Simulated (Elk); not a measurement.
**TlBr: convergence and level of theory in optics**

Aim: to see which settings the spectrum of TlBr depends on, and what each costs.

Method: DFT, LDA, all-electron APW+lo, Dirac cores, scalar-relativistic bands, independent-particle optical response without local fields, in Elk 11.2.3 (patched build).

Most raw output is cut from this account.

**1. The structure**

Symmetry: Pm-3m, No. 221, cubic system. Conventional cell: a = 3.980 Å, b = 3.980 Å, c = 3.980 Å, α = 90.00°, β = 90.00°, γ = 90.00°. Nearest to Tl lie 8 Br at 3.45 Å. Nearest to Br lie 8 Tl at 3.45 Å. Farther neighbours and most contacts between anions are not listed.

As a file:

```cif
data_structure
_symmetry_space_group_name_H-M 'Pm-3m'
_symmetry_Int_Tables_number 221
_cell_length_a 3.9800
_cell_length_b 3.9800
_cell_length_c 3.9800
_cell_angle_alpha 90.000
_cell_angle_beta 90.000
_cell_angle_gamma 90.000
_cell_volume 63.04
loop_
_atom_site_label
_atom_site_type_symbol
_atom_site_symmetry_multiplicity
_atom_site_Wyckoff_symbol
_atom_site_fract_x
_atom_site_fract_y
_atom_site_fract_z
_atom_site_occupancy
Tl1 Tl 1 a 0.00000 0.00000 0.00000 1
Br1 Br 1 b 0.50000 0.50000 0.50000 1
```

**2. Independent particles**

With the density converged, the vertical transitions are summed over the zone.

Contents of elk.in:

```
tasks
  121

optcomp
  1 1

xctype
  3

nempty
  12

lorbcnd
  .true.

rgkmax
  7.0

swidth
  0.0055124

wplot
  400 100 0
  0.0 0.58799

sppath
  './'

avec
  7.521109976011 0.000000000000 0.000000000000
  0.000000000000 7.521109976011 0.000000000000
  0.000000000000 0.000000000000 7.521109976011

atoms
  2
  'Tl.in'
  1
  0.000000000000 0.000000000000 0.000000000000   0.000 0.000 0.000
  'Br.in'
  1
  0.500000000000 0.500000000000 0.500000000000   0.000 0.000 0.000

ngridk
  8 8 8
```

Started as:

```
$ OMP_NUM_THREADS=4 elk
```

The job ended after 1.1 s (4 threads of Arm Neoverse V1, shared host; peak memory 0.03 GiB; 4.5 s of CPU time).

This step gave:

```
electronic dielectric constant ε∞, mean over x, y and z (by symmetry where fewer were run) : 6.953
main peak of Im epsilon, first axis                                                        : 4.699 eV
```

Values under the direct gap are tails of Lorentzian lines. The Im ε, E ∥ x by photon energy; read off at these points:

| photon energy (eV) | Im ε, E ∥ x |
| --- | --- |
| 0.00 | 0 |
| 0.50 | 0.0538 |
| 1.00 | 0.137 |
| 1.50 | 0.542 |
| 2.00 | 0.593 |
| 2.50 | 2.39 |
| 3.00 | 5.07 |
| 3.50 | 4.89 |
| 4.00 | 9.32 |
| 4.50 | 11.3 |
| 4.68 | 12.8 |
| 5.00 | 8.94 |
| 5.50 | 7.44 |
| 6.00 | 4.91 |
| 6.50 | 4.19 |
| 7.00 | 3.78 |
| 7.50 | 2.72 |
| 8.00 | 1.93 |
| 8.32 | 3.43 |
| 8.50 | 3.00 |
| 9.00 | 3.01 |
| 9.50 | 2.89 |
| 10.00 | 2.22 |
| 10.50 | 1.31 |
| 11.00 | 1.47 |
| 11.50 | 1.43 |
| 12.00 | 1.49 |
| 12.50 | 1.40 |
| 13.00 | 1.60 |
| 13.50 | 1.71 |
| 14.00 | 1.15 |
| 14.50 | 1.34 |
| 15.00 | 1.08 |
| 15.50 | 1.19 |

**3. RPA with local fields**

Local fields let the induced charge screen the field inside the cell, which as a rule lowers ε, most along directions where the density is uneven.

This step: DFT, LDA, all-electron APW+lo, Dirac cores, scalar-relativistic bands, RPA, optical limit (Elk 11.2.3 (patched build)).

Edit elk.in of step 2 so:

```diff
@@ -1,3 +1,9 @@
 tasks
-  121
+  320
+
+fxctype
+  1
+
+gmaxrf
+  2.0
```

Started as:

```
$ OMP_NUM_THREADS=4 elk
```

Run time: 2.8 min. Hardware: 4 threads; peak memory 0.11 GiB.

Read-outs, printed or worked out from the files:

- electronic dielectric constant ε∞, mean over x, y and z (by symmetry where fewer were run): 6.045
- main peak of Im epsilon, first axis: 4.724 eV

The runs together. Im ε against photon energy; read off at these points:

| photon energy (eV) | base run | RPA with local fields |
| --- | --- | --- |
| 0.00 | 0 | - |
| 0.50 | 0.0538 | 0.0469 |
| 1.00 | 0.137 | 0.120 |
| 1.50 | 0.542 | 0.495 |
| 2.00 | 0.593 | 0.531 |
| 2.50 | 2.39 | 2.14 |
| 3.00 | 5.07 | 4.55 |
| 3.50 | 4.89 | 4.35 |
| 4.00 | 9.32 | 7.48 |
| 4.50 | 11.3 | 9.17 |
| 4.68 | 12.8 | 10.4 |
| 4.72 | 12.8 | 10.6 |
| 5.00 | 8.94 | 7.55 |
| 5.50 | 7.44 | 6.57 |
| 6.00 | 4.91 | 4.10 |
| 6.50 | 4.19 | 3.53 |
| 7.00 | 3.78 | 3.33 |
| 7.50 | 2.72 | 2.31 |
| 8.00 | 1.93 | 1.18 |
| 8.32 | 3.43 | 1.90 |
| 8.50 | 3.00 | 2.01 |
| 9.00 | 3.01 | 2.18 |
| 9.50 | 2.89 | 2.31 |
| 10.00 | 2.22 | 1.73 |
| 10.50 | 1.31 | 1.25 |
| 11.00 | 1.47 | 1.15 |
| 11.50 | 1.43 | 1.14 |
| 12.00 | 1.49 | 1.09 |
| 12.50 | 1.40 | 1.01 |
| 13.00 | 1.60 | 1.04 |
| 13.50 | 1.71 | 1.32 |
| 14.00 | 1.15 | 1.11 |
| 14.50 | 1.34 | 1.07 |
| 15.00 | 1.08 | 0.891 |
| 15.50 | 1.19 | 1.06 |

ε∞ goes from 6.95 to 6.04 and the main peak goes from 4.70 to 4.72 eV, at 152 times the base run's time.

**4. Bootstrap kernel**

The bootstrap kernel takes its long-range strength from the dielectric function itself, with no typed parameter.

This step: DFT, LDA, all-electron APW+lo, Dirac cores, scalar-relativistic bands, linear-response TDDFT with the bootstrap kernel, optical limit (Elk 11.2.3 (patched build)).

Edit elk.in of step 3 so:

```diff
@@ -4,3 +4,3 @@
 fxctype
-  1
+  210
```

Started as:

```
$ OMP_NUM_THREADS=4 elk
```

It took 2.8 min on 4 threads; peak memory 0.11 GiB.

Numbers from this step:

* electronic dielectric constant ε∞, mean over x, y and z (by symmetry where fewer were run): 6.663
* main peak of Im epsilon, first axis: 4.179 eV

The runs together. Im ε against photon energy; read off at these points:

```csv
photon energy (eV),RPA with local fields,bootstrap kernel
0.50,0.0469,0.0596
1.00,0.120,0.155
1.50,0.495,0.659
2.00,0.531,0.714
2.50,2.14,3.01
3.00,4.55,6.20
3.50,4.35,5.70
4.00,7.48,10.8
4.16,9.36,12.0
4.50,9.17,10.1
4.72,10.6,10.5
5.00,7.55,7.11
5.50,6.57,5.75
6.00,4.10,3.75
6.50,3.53,3.27
7.00,3.33,3.04
7.50,2.31,2.12
8.00,1.18,1.16
8.50,2.01,2.02
9.00,2.18,2.16
9.50,2.31,2.26
10.00,1.73,1.68
10.50,1.25,1.19
11.00,1.15,1.14
11.50,1.14,1.14
12.00,1.09,1.07
12.50,1.01,1.01
13.00,1.04,1.05
13.50,1.32,1.32
14.00,1.11,1.09
14.50,1.07,1.07
15.00,0.891,0.884
15.50,1.06,1.05
```

Against “RPA with local fields”: ε∞ goes from 6.04 to 6.66 and the main peak goes from 4.72 to 4.18 eV, at about the same cost.

**5. Functional PBE**

Another local or semilocal functional on the same cell shows how much of the result is the choice of functional.

This step: DFT, PBE, all-electron APW+lo, Dirac cores, scalar-relativistic bands, independent-particle optical response without local fields (Elk 11.2.3 (patched build)).

Edit elk.in of step 4 so:

```diff
@@ -1,9 +1,3 @@
 tasks
-  320
-
-fxctype
-  210
-
-gmaxrf
-  2.0
+  121
 
@@ -13,3 +7,3 @@
 xctype
-  3
+  20
```

Started as:

```
$ OMP_NUM_THREADS=4 elk
```

Wall time 1.3 s (4 threads); peak memory 0.04 GiB.

This step gave:

* electronic dielectric constant ε∞, mean over x, y and z (by symmetry where fewer were run): 6.494
* main peak of Im epsilon, first axis: 4.834 eV

The runs together. Im ε against photon energy; read off at these points:

| photon energy (eV) | base run | functional PBE |
| --- | --- | --- |
| 0.00 | 0 | 0 |
| 0.50 | 0.0538 | 0.0418 |
| 1.00 | 0.137 | 0.0988 |
| 1.50 | 0.542 | 0.245 |
| 2.00 | 0.593 | 0.642 |
| 2.50 | 2.39 | 1.16 |
| 3.00 | 5.07 | 2.94 |
| 3.50 | 4.89 | 4.65 |
| 4.00 | 9.32 | 5.67 |
| 4.50 | 11.3 | 11.3 |
| 4.68 | 12.8 | 11.2 |
| 4.84 | 10.8 | 12.7 |
| 5.00 | 8.94 | 10.0 |
| 5.50 | 7.44 | 9.39 |
| 6.00 | 4.91 | 5.11 |
| 6.50 | 4.19 | 4.41 |
| 7.00 | 3.78 | 4.24 |
| 7.50 | 2.72 | 3.04 |
| 8.00 | 1.93 | 1.71 |
| 8.32 | 3.43 | 2.84 |
| 8.50 | 3.00 | 3.18 |
| 9.00 | 3.01 | 3.04 |
| 9.50 | 2.89 | 3.02 |
| 10.00 | 2.22 | 2.16 |
| 10.50 | 1.31 | 1.60 |
| 11.00 | 1.47 | 1.21 |
| 11.50 | 1.43 | 1.40 |
| 12.00 | 1.49 | 1.52 |
| 12.50 | 1.40 | 1.29 |
| 13.00 | 1.60 | 1.38 |
| 13.50 | 1.71 | 1.95 |
| 14.00 | 1.15 | 1.42 |
| 14.50 | 1.34 | 1.30 |
| 15.00 | 1.08 | 1.14 |
| 15.50 | 1.19 | 1.27 |

ε∞ goes from 6.95 to 6.49 and the main peak goes from 4.70 to 4.83 eV, at about the same cost.

**6. Spin-orbit coupling, TB-mBJ**

Spin-orbit coupling splits p, d and f bands, most on heavy atoms, and doubles the states to solve for.

This step: DFT, mBJ, all-electron APW+lo, Dirac cores, scalar-relativistic bands with second-variational spin-orbit coupling, independent-particle optical response without local fields (Elk 11.2.3 (patched build)).

Edit elk.in of step 5 so:

```diff
@@ -7,3 +7,6 @@
 xctype
-  20
+  100 208 12
+
+metagga
+  .true.
 
@@ -17,2 +20,8 @@
   7.0
+
+spinorb
+  .true.
+
+cmagz
+  .true.
```

Started as:

```
$ OMP_NUM_THREADS=4 elk
```

The job ended after 3.8 s (4 threads; peak memory 0.06 GiB; 15 s of CPU time).

Read-outs, printed or worked out from the files:

```
electronic dielectric constant ε∞, mean over x, y and z (by symmetry where fewer were run) : 4.983
main peak of Im epsilon, first axis                                                        : 5.150 eV
```

TB-mBJ gaps from this build of Elk lie 0.1 to 0.25 eV off published all-electron values in test cases.

The Im ε has structure finer than the step of the table below, so its rows give means over 0.5 eV, whole bins alone (the curve runs from 0 to 16.0 eV). Peaks (eV: height): base run 4.68: 12.8, 8.32: 3.43; spin-orbit coupling, TB-mBJ 5.16: 10.3, 6.20: 8.66.

The runs together. Table of Im ε by photon energy; means over each step:

```csv
photon energy (eV),base run,"spin-orbit coupling, TB-mBJ"
0.5,0.0549,0.0178
1.0,0.144,0.0381
1.5,0.604,0.0653
2.0,0.713,0.112
2.5,2.04,0.309
3.0,4.25,0.479
3.5,4.85,1.30
4.0,8.93,2.81
4.5,11.9,3.63
5.0,9.73,8.83
5.5,7.78,7.11
6.0,5.18,7.66
6.5,4.45,6.20
7.0,3.87,4.17
7.5,2.62,4.06
8.0,2.11,3.57
8.5,3.13,3.10
9.0,2.91,2.59
9.5,2.72,2.39
10.0,2.13,2.64
10.5,1.32,2.39
11.0,1.31,1.86
11.5,1.45,1.15
12.0,1.43,1.43
12.5,1.34,1.63
13.0,1.61,1.31
13.5,1.70,1.53
14.0,1.23,1.70
14.5,1.27,1.31
15.0,1.11,1.37
15.5,1.21,1.33
```

ε∞ goes from 6.95 to 4.98 and the main peak goes from 4.70 to 5.15 eV, at 3.5 times the base run's time.

**7. Runs side by side**

Times are for 4 threads of Arm Neoverse V1, shared host. Results by setting:

| no. | run | electronic dielectric constant ε∞, mean over x, y and z (by symmetry where fewer were run) | main peak of Im epsilon, first axis (eV) | time | memory (GiB) |
| --- | --- | --- | --- | --- | --- |
| 1 | independent particles | 6.953 | 4.699 | 1.1 s | 0.03 |
| 2 | RPA with local fields | 6.045 | 4.724 | 2.8 min | 0.11 |
| 3 | bootstrap kernel | 6.663 | 4.179 | 2.8 min | 0.11 |
| 4 | functional PBE | 6.494 | 4.834 | 1.3 s | 0.04 |
| 5 | spin-orbit coupling, TB-mBJ | 4.983 | 5.150 | 3.8 s | 0.06 |

**8. Results**

| Item | Value |
| --- | --- |
| electronic dielectric constant ε∞, mean over x, y and z (by symmetry where fewer were run) (independent particles) | 6.95 |
| main peak of Im epsilon, first axis | 4.70 eV |

In words: ε∞ moves most in “spin-orbit coupling, TB-mBJ” (-28 %), “RPA with local fields” (-13 %) and “functional PBE” (-7 %). Distinct maxima of Im ε, read by a parabola through the highest points, lie at 3.33 eV (5.2), 4.26 eV (12), 4.70 eV (13) and 5.30 eV (9.7). Across the runs of step 7 the electronic dielectric constant ε∞, mean over x, y and z (by symmetry where fewer were run) runs from 4.98 (spin-orbit coupling, TB-mBJ) to 6.95 (independent particles), while the wall time spans a factor of 154. In the base spectrum excitons and phonon-assisted transitions are missing, and so are local fields; LDA gaps are as a rule too small, which pulls the onset down and ε∞ up, while the missing spin-orbit coupling works the other way with such heavy atoms. Long-range and bootstrap kernels model the attraction of electron and hole only roughly. Spin-orbit coupling is left out of the base run although heavy atoms are present. The sum runs over mesh points, so small or evenly spaced maxima can still be ripples of the mesh.

[Machine, clock and banner lines and Python warnings are left out of the logs.]

[Logs are printed without paths, hosts, clocks, repeated set-up lines and the standing remarks that a program may print on its own settings, such as how far it seeks lower states.]

[Hosts, paths, dates, database ids (printed as entryN), source tags and the programs' standing remarks are cut or masked in the printed files.]
